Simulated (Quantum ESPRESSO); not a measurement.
# Ruthenium: vibrational entropy S against temperature, fitted and tested on a withheld row

System: Ruthenium, 2 Ru in the cell, space group P6_3/mmc. Cell as run: a = 2.719, b = 2.719, c = 4.292 Å, angles 90.0, 90.0, 120.0°, 2 atoms. From the study “Ruthenium (P6_3/mmc): from the cell to the phonon bands”.

Method: DFT PBE, scalar-relativistic, plane waves, GBRV ultrasoft pseudopotentials (Quantum ESPRESSO 7.5). Settings shared by all rows: cutoff 40 Ry, 15×15×8 k-mesh, Marzari-Vanderbilt occupations, smearing width 0.02 Ry, 3×3×2 q-mesh, acoustic sum rule “crystal”, DOS mesh 19×19×10. These are harmonic frequencies at zero temperature: anharmonic shifts and linewidths and thermal expansion are left out. The q mesh stands for a supercell only 8.2 Å across, so branches between the solved wavevectors are rough.

Harmonic thermodynamic functions per atom, summed over the density of states scaled to three modes an atom; melting is ignored.

Results; the value marked ? is withheld:

| temperature (K) | vibrational entropy S (J/mol-atom/K) |
| --- | --- |
| 0 | 0.00 |
| 50 | 1.11 |
| 100 | 6.98 |
| 200 | 19.39 |
| 300 | 28.43 |
| 400 | 35.21 |
| 500 | ? |
| 600 | 45.04 |
| 700 | 48.82 |
| 800 | 52.11 |
| 900 | 55.02 |
| 1000 | 57.63 |

**Question.** Fit the rows given and predict the vibrational entropy S at temperature = 500 K.

**Law.** At high temperature the harmonic entropy is S = 3R [ln(T/θ₀) + 1] + b/T², with kθ₀ the geometric mean of ħω, so S − 3R ln T is a straight line in 1/T² (3R = 24.943 J/(mol K), T in K). Only rows from 300 K up are used. In symbols, S − 3R ln T = c0 + c1 (10⁴/T²), with vibrational entropy S in J/mol-atom/K.

**Fit.** Least squares on 7 rows: the means are 0.0371096 for 10⁴/T² and -114.449 for S − 3R ln T; the sums about the means are Sxx = 0.00829651 and Sxy = 0.0682665. So c1 = Sxy/Sxx = 8.2283 and c0 = -114.449 − c1 × 0.0371096 = -114.754.

| temperature (K) | 10⁴/T² | S − 3R ln T | computed | fit | computed − fit |
| --- | --- | --- | --- | --- | --- |
| 300 | 0.11111 | -113.8417 | 28.43 | 28.432 | -0.002 |
| 400 | 0.0625 | -114.2375 | 35.21 | 35.208 | 0.002 |
| 600 | 0.027778 | -114.5212 | 45.04 | 45.036 | 0.004 |
| 700 | 0.020408 | -114.5862 | 48.82 | 48.820 | 0.000 |
| 800 | 0.015625 | -114.6269 | 52.11 | 52.112 | -0.002 |
| 900 | 0.012346 | -114.6549 | 55.02 | 55.022 | -0.002 |
| 1000 | 0.01 | -114.6729 | 57.63 | 57.631 | -0.001 |

The intercept is 3R (1 − ln θ₀), so θ₀ = exp(1 − c0/3R) = 271 K, or 188 cm⁻¹.

**Prediction.** At temperature = 500 K, 10⁴/T² = 0.04, the fit gives S − 3R ln T = -114.4249, so the law predicts 40.589 J/mol-atom/K. The computed value is 40.59 J/mol-atom/K, within one unit of its last digit of the prediction. The row lies between fitted rows, so this is an interpolation.

Wall times in the study that this comes from, which may hold more runs than are used here (PBE, Ru, 2 atoms, k-mesh 15×15×8, cutoff 40 Ry, q-mesh 3×3×2), on shared hosts:

| program | run | hardware | wall time |
| --- | --- | --- | --- |
| Quantum ESPRESSO's ph.x | phonons by linear response | 8 MPI ranks of Arm Neoverse V1 | 36 min |
| Quantum ESPRESSO's matdyn.x | phonon density of states, Eliashberg function | 1 thread of Arm Neoverse V1 | 44 s |

Each time is that of one step. Some steps read the files of earlier runs, which need not all be listed here.

[Hosts, paths, dates, database ids (printed as entryN), source tags and the programs' standing remarks are cut or masked in the printed files.]
